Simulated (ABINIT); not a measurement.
# Pb (Lead): phonons and their coupling to the electrons

Wanted: the coupling constant λ of Pb (Lead) at ambient pressure.

Method: DFT LDA, scalar-relativistic, plane waves, PseudoDojo norm-conserving pseudopotentials, in ABINIT 10.8.3.

### 1. Starting point

It takes space group Fm-3m (No. 225, cubic). The conventional cell has a = 4.950 Å, b = 4.950 Å, c = 4.950 Å, α = 90.00°, β = 90.00°, γ = 90.00°. Nearest to Pb lie 12 Pb at 3.50 Å.

### 2. A probe with smearing

A first run with smearing and empty bands tells whether the crystal has a gap, which decides between fixed occupations and smearing later on.

File probe.abi:

```
# ground state
tolvrs 1.0d-08
prtden 1
prtwf 1

# basis, mesh and filling
ecut 24.0
ngkpt 6 6 6
nshiftk 1
shiftk 0.0 0.0 0.0
istwfk *1
occopt 7
tsmear 0.005
nband 13
nstep 100
diemac 9.0
prtebands 0
prtgsr 0

# cell and atoms
acell 3*1.0 Angstrom
rprim 
    0.0 2.47502 2.47502
    2.47502 0.0 2.47502
    2.47502 2.47502 0.0
ntypat 1
znucl 82
natom 1
typat 1
xred 
    0.0 0.0 0.0
pp_dirpath "./pseudo"
pseudos "Pb.upf"
```

Launch:

```
$ OMP_NUM_THREADS=1 mpirun -n 8 abinit probe.abi > probe.log
```

Numbers of over 12 decimals in the logs are rounded to 6 here.

probe.abo, the main output file:

```text
[banners, grids, parts of the stress and lines that vanish by symmetry left out]
- input  file    -> probe.abi
- output file    -> probe.abo
- root for input  files -> probei
[...]
Symmetries : space group Fm -3 m (#225); Bravais cF (face-center cubic)
[...]
mpw =        1167          nfft =       27000          nkpt =          16
[...]
== DATASET  1 ==================================================================
[...]
cutoff_energies: {ecut:  24.0, pawecutdg:  -1.0, }
[...]
ETOT  1  -70.239437278663    -7.024E+01 6.976E-02 1.059E+00
 ETOT  2  -70.257623265920    -1.819E-02 5.196E-03 2.388E-03
 ETOT  3  -70.257623991524    -7.256E-07 9.256E-04 6.981E-04
 ETOT  4  -70.257624141176    -1.497E-07 6.519E-04 3.717E-05
 ETOT  5  -70.257624154218    -1.304E-08 1.331E-03 2.889E-07
 ETOT  6  -70.257624154277    -5.919E-11 4.691E-04 1.849E-09
 At SCF step    6       vres2   =  1.85E-09 < tolvrs=  1.00E-08 =>converged.
[...]
sigma(1 1)=  6.03733266E-05  sigma(3 2)=  0.00000000E+00
  sigma(2 2)=  6.03733266E-05  sigma(3 1)=  0.00000000E+00
  sigma(3 3)=  6.03733266E-05  sigma(2 1)=  0.00000000E+00
[...]
convergence: {deltae: -5.919E-11, res2:  1.849E-09, residm:  4.691E-04, diffor: null, }
etotal    :  -7.02576242E+01
[...]
sigma(1 1)=  6.03733266E-05  sigma(3 2)=  0.00000000E+00
  sigma(2 2)=  6.03733266E-05  sigma(3 1)=  0.00000000E+00
  sigma(3 3)=  6.03733266E-05  sigma(2 1)=  0.00000000E+00
[...]
- sigma(1 1)=  1.77624459E+00  sigma(3 2)=  0.00000000E+00
- sigma(2 2)=  1.77624459E+00  sigma(3 1)=  0.00000000E+00
- sigma(3 3)=  1.77624459E+00  sigma(2 1)=  0.00000000E+00
[...]
fcart     -0.0000000000E+00 -0.0000000000E+00 -0.0000000000E+00
           strten      6.0373326558E-05  6.0373326558E-05  6.0373326558E-05
================================================================================

[key lines of the parts left out:]
pressure_GPa:  -1.7762E+00
```

Elapsed: 2.3 s, on 8 MPI ranks of Arm Neoverse V1, shared host.

Read from the output:

* volume per atom: 30.32 Å³
* pressure: -1.776 GPa
* gap on the k-mesh: 0 eV

No gap opens on this mesh, so smearing is kept; the printed pressure holds the stress of the finite basis too.

### 3. Relaxation

The harmonic expansion needs vanishing forces, and a free crystal bears no stress, so cell and atoms are brought to rest. Stress is more sensitive to the basis than forces are: the last 3 Ha under the cutoff are smoothed with ecutsm, and the cutoff is raised above that of the later runs.

File relax.abi:

```
# relaxation
ionmov 2
optcell 2
dilatmx 1.08
ntime 40
tolmxf 1.0d-05
tolvrs 1.0d-14
prtwf 0
prtden 0
chksymtnons 0

# basis, mesh and filling
ecut 31.0
ecutsm 3.0
ngkpt 10 10 10
nshiftk 1
shiftk 0.0 0.0 0.0
istwfk *1
occopt 7
tsmear 0.01
nband 13
nstep 100
diemac 1000000.0
prtebands 0
prtgsr 0

# cell and atoms
acell 3*1.0 Angstrom
rprim 
    0.0 2.47502 2.47502
    2.47502 0.0 2.47502
    2.47502 2.47502 0.0
ntypat 1
znucl 82
natom 1
typat 1
xred 
    0.0 0.0 0.0
pp_dirpath "./pseudo"
pseudos "Pb.upf"
```

Launch:

```
$ OMP_NUM_THREADS=1 mpirun -n 8 abinit relax.abi > relax.log
```

relax.abo, the main output file:

```text
[banners, grids, parts of the stress and lines that vanish by symmetry left out]
- input  file    -> relax.abi
- output file    -> relax.abo
- root for input  files -> relaxi
[...]
Symmetries : space group Fm -3 m (#225); Bravais cF (face-center cubic)
[...]
mpw =        2154          nfft =       46656          nkpt =          47
[...]
== DATASET  1 ==================================================================
[...]
cutoff_energies: {ecut:  31.0, pawecutdg:  -1.0, }
[...]
ETOT  1  -70.239693221755    -7.024E+01 1.797E-01 1.901E+00
 ETOT  2  -70.261618171890    -2.192E-02 9.030E-03 4.355E-02
 ETOT  3  -70.261622201086    -4.029E-06 2.414E-03 2.990E-03
 ETOT  4  -70.261622824831    -6.237E-07 5.629E-04 3.827E-04
 ETOT  5  -70.261622874634    -4.980E-08 4.246E-04 1.324E-06
[...]
At SCF step    9       vres2   =  2.60E-15 < tolvrs=  1.00E-14 =>converged.
[...]
sigma(1 1)=  7.17969812E-05  sigma(3 2)=  0.00000000E+00
  sigma(2 2)=  7.17969812E-05  sigma(3 1)=  0.00000000E+00
  sigma(3 3)=  7.17969812E-05  sigma(2 1)=  0.00000000E+00
[...]
convergence: {deltae: -4.931E-12, res2:  2.605E-15, residm:  1.047E-04, diffor: null, }
etotal    :  -7.02616229E+01
[...]
ETOT  1  -70.261553363933    -7.026E+01 5.634E-04 1.412E+00
[...]
At SCF step    9       vres2   =  6.93E-17 < tolvrs=  1.00E-14 =>converged.
[...]
sigma(1 1)=  6.25811879E-05  sigma(3 2)=  0.00000000E+00
  sigma(2 2)=  6.25811879E-05  sigma(3 1)=  0.00000000E+00
  sigma(3 3)=  6.25811879E-05  sigma(2 1)=  0.00000000E+00
[...]
convergence: {deltae: -4.547E-13, res2:  6.934E-17, residm:  4.185E-05, diffor: null, }
etotal    :  -7.02617116E+01
[...]
ETOT  1  -70.255842708528    -7.026E+01 2.738E-01 5.647E+01
[...]
At SCF step    9       vres2   =  1.33E-15 < tolvrs=  1.00E-14 =>converged.
[...]
sigma(1 1)= -5.82299705E-06  sigma(3 2)=  0.00000000E+00
  sigma(2 2)= -5.82299705E-06  sigma(3 1)=  0.00000000E+00
  sigma(3 3)= -5.82299705E-06  sigma(2 1)=  0.00000000E+00
[...]
convergence: {deltae:  1.293E-12, res2:  1.332E-15, residm:  1.241E-04, diffor: null, }
etotal    :  -7.02619623E+01
[...]
ETOT  1  -70.261920688812    -7.026E+01 2.457E-05 3.937E-01
[...]
At SCF step    9       vres2   =  1.26E-17 < tolvrs=  1.00E-14 =>converged.
[...]
sigma(1 1)=  3.99465852E-07  sigma(3 2)=  0.00000000E+00
  sigma(2 2)=  3.99465852E-07  sigma(3 1)=  0.00000000E+00
  sigma(3 3)=  3.99465852E-07  sigma(2 1)=  0.00000000E+00
[...]
convergence: {deltae: -3.695E-13, res2:  1.257E-17, residm:  1.068E-05, diffor: null, }
etotal    :  -7.02619641E+01
[...]
ETOT  1  -70.261963919589    -7.026E+01 9.030E-04 1.628E-03
[...]
ETOT  7  -70.261964098805     3.553E-13 1.150E-05 1.496E-14
 ETOT  8  -70.261964098805    -7.105E-14 1.197E-04 3.928E-17
 At SCF step    8       vres2   =  3.93E-17 < tolvrs=  1.00E-14 =>converged.
[...]
sigma(1 1)=  2.26031835E-09  sigma(3 2)=  0.00000000E+00
  sigma(2 2)=  2.26031835E-09  sigma(3 1)=  0.00000000E+00
  sigma(3 3)=  2.26031834E-09  sigma(2 1)=  0.00000000E+00
[...]
convergence: {deltae: -7.105E-14, res2:  3.928E-17, residm:  1.197E-04, diffor: null, }
etotal    :  -7.02619641E+01
[...]
At Broyd/MD step   5, gradients are converged :
[...]
sigma(1 1)=  2.26031835E-09  sigma(3 2)=  0.00000000E+00
  sigma(2 2)=  2.26031835E-09  sigma(3 1)=  0.00000000E+00
  sigma(3 3)=  2.26031834E-09  sigma(2 1)=  0.00000000E+00
[...]
- sigma(1 1)=  6.65008617E-05  sigma(3 2)=  0.00000000E+00
- sigma(2 2)=  6.65008618E-05  sigma(3 1)=  0.00000000E+00
- sigma(3 3)=  6.65008615E-05  sigma(2 1)=  0.00000000E+00
[...]
fcart     -0.0000000000E+00 -0.0000000000E+00 -0.0000000000E+00
           strten      2.2603183457E-09  2.2603183492E-09  2.2603183387E-09
================================================================================

[key lines of the parts left out:]
pressure_GPa:  -6.6501E-05
Total energy (etotal) [Ha]= -7.02619640988052E+01
```

Run time: 24 s. Hardware: 8 MPI ranks; 3.2 min of CPU time.

Step by step:

```tsv
step	energy less that of the first step (eV)	largest force (eV/Å)	volume (Å³)
1	0.0000	0.0000	30.32
2	-0.0024	0.0000	30.13
3	-0.0092	0.0000	28.88
4	-0.0093	0.0000	28.98
5	-0.0093	0.0000	28.98
```

```tsv
conventional cell, symmetrised	before	after	change
a (Å)	4.950	4.876	-1.5 %
b (Å)	4.950	4.876	-1.5 %
c (Å)	4.950	4.876	-1.5 %
volume (Å³/atom)	30.32	28.98	-4.4 %
```

The relaxed structure:

```xyz
1
Lattice="0.0000 2.4379 2.4379 2.4379 0.0000 2.4379 2.4379 2.4379 0.0000" Properties=species:S:1:pos:R:3 pbc="T T T"
Pb    0.0000    0.0000    0.0000
```

Read from the output:

```
volume per atom : 28.98 Å³
pressure        : -6.65e-5 GPa
```

The volume changes by -4.4 % in this run and stands -4.4 % from the first cell.

### 4. Ground state

The response is built on these wavefunctions, so the potential is converged far more tightly than an energy would need. Smearing stays on, as the first look found no gap above 0.3 eV.

File gs.abi:

```
# ground state
tolvrs 1.0d-16
prtden 1
prtwf 1

# basis, mesh and filling
ecut 24.0
ngkpt 12 12 12
nshiftk 1
shiftk 0.0 0.0 0.0
istwfk *1
occopt 7
tsmear 0.01
nband 13
nstep 100
diemac 1000000.0
prtebands 0
prtgsr 0

# cell and atoms
acell 3*1.0 Angstrom
rprim 
    0.0 2.437870892 2.437870892
    2.437870892 0.0 2.437870892
    2.437870892 2.437870892 0.0
ntypat 1
znucl 82
natom 1
typat 1
xred 
    0.0 0.0 0.0
pp_dirpath "./pseudo"
pseudos "Pb.upf"
```

Launch:

```
$ OMP_NUM_THREADS=1 mpirun -n 8 abinit gs.abi > gs.log
```

gs.abo, the main output file:

```text
[banners, grids, parts of the stress and lines that vanish by symmetry left out]
- input  file    -> gs.abi
- output file    -> gs.abo
- root for input  files -> gsi
[...]
Symmetries : space group Fm -3 m (#225); Bravais cF (face-center cubic)
[...]
mpw =        1113          nfft =       27000          nkpt =          72
[...]
== DATASET  1 ==================================================================
[...]
cutoff_energies: {ecut:  24.0, pawecutdg:  -1.0, }
[...]
ETOT  1  -70.242531636817    -7.024E+01 7.675E-02 1.580E+00
 ETOT  2  -70.261439896913    -1.891E-02 7.167E-03 1.371E-02
 ETOT  3  -70.261445098798    -5.202E-06 4.172E-03 1.909E-03
 ETOT  4  -70.261445540945    -4.421E-07 5.693E-03 3.227E-05
 ETOT  5  -70.261445552008    -1.106E-08 2.826E-03 3.849E-07
 ETOT  6  -70.261445552075    -6.671E-11 1.011E-03 1.014E-08
 ETOT  7  -70.261445552077    -2.260E-12 4.451E-04 6.921E-11
 ETOT  8  -70.261445552078    -1.066E-12 3.167E-04 1.896E-13
 ETOT  9  -70.261445552078     2.700E-13 1.319E-04 4.536E-17
 At SCF step    9       vres2   =  4.54E-17 < tolvrs=  1.00E-16 =>converged.
[...]
sigma(1 1)=  1.27524144E-05  sigma(3 2)=  0.00000000E+00
  sigma(2 2)=  1.27524144E-05  sigma(3 1)=  0.00000000E+00
  sigma(3 3)=  1.27524144E-05  sigma(2 1)=  0.00000000E+00
[...]
convergence: {deltae:  2.700E-13, res2:  4.536E-17, residm:  1.319E-04, diffor: null, }
etotal    :  -7.02614456E+01
[...]
sigma(1 1)=  1.27524144E-05  sigma(3 2)=  0.00000000E+00
  sigma(2 2)=  1.27524144E-05  sigma(3 1)=  0.00000000E+00
  sigma(3 3)=  1.27524144E-05  sigma(2 1)=  0.00000000E+00
[...]
- sigma(1 1)=  3.75188985E-01  sigma(3 2)=  0.00000000E+00
- sigma(2 2)=  3.75188985E-01  sigma(3 1)=  0.00000000E+00
- sigma(3 3)=  3.75188985E-01  sigma(2 1)=  0.00000000E+00
[...]
fcart     -0.0000000000E+00 -0.0000000000E+00 -0.0000000000E+00
           strten      1.2752414407E-05  1.2752414407E-05  1.2752414407E-05
================================================================================

[key lines of the parts left out:]
pressure_GPa:  -3.7519E-01
```

The job ended after 5.9 s (8 MPI ranks; 46 s of CPU time).

This step gave:

```
pressure : -0.3752 GPa
```

The cell stands at -0.38 GPa: the relaxation ran with a smoothed and higher cutoff and on another k mesh.

(Part 1 of 5 ends here.)

[Host names and launcher messages were left out of these logs when they were recorded.]

[Logs are printed without paths, hosts, clocks, repeated set-up lines and the standing remarks that a program may print on its own settings, such as how far it seeks lower states.]

[Hosts, paths, dates, database ids (printed as entryN), source tags and the programs' standing remarks are cut or masked in the printed files.]
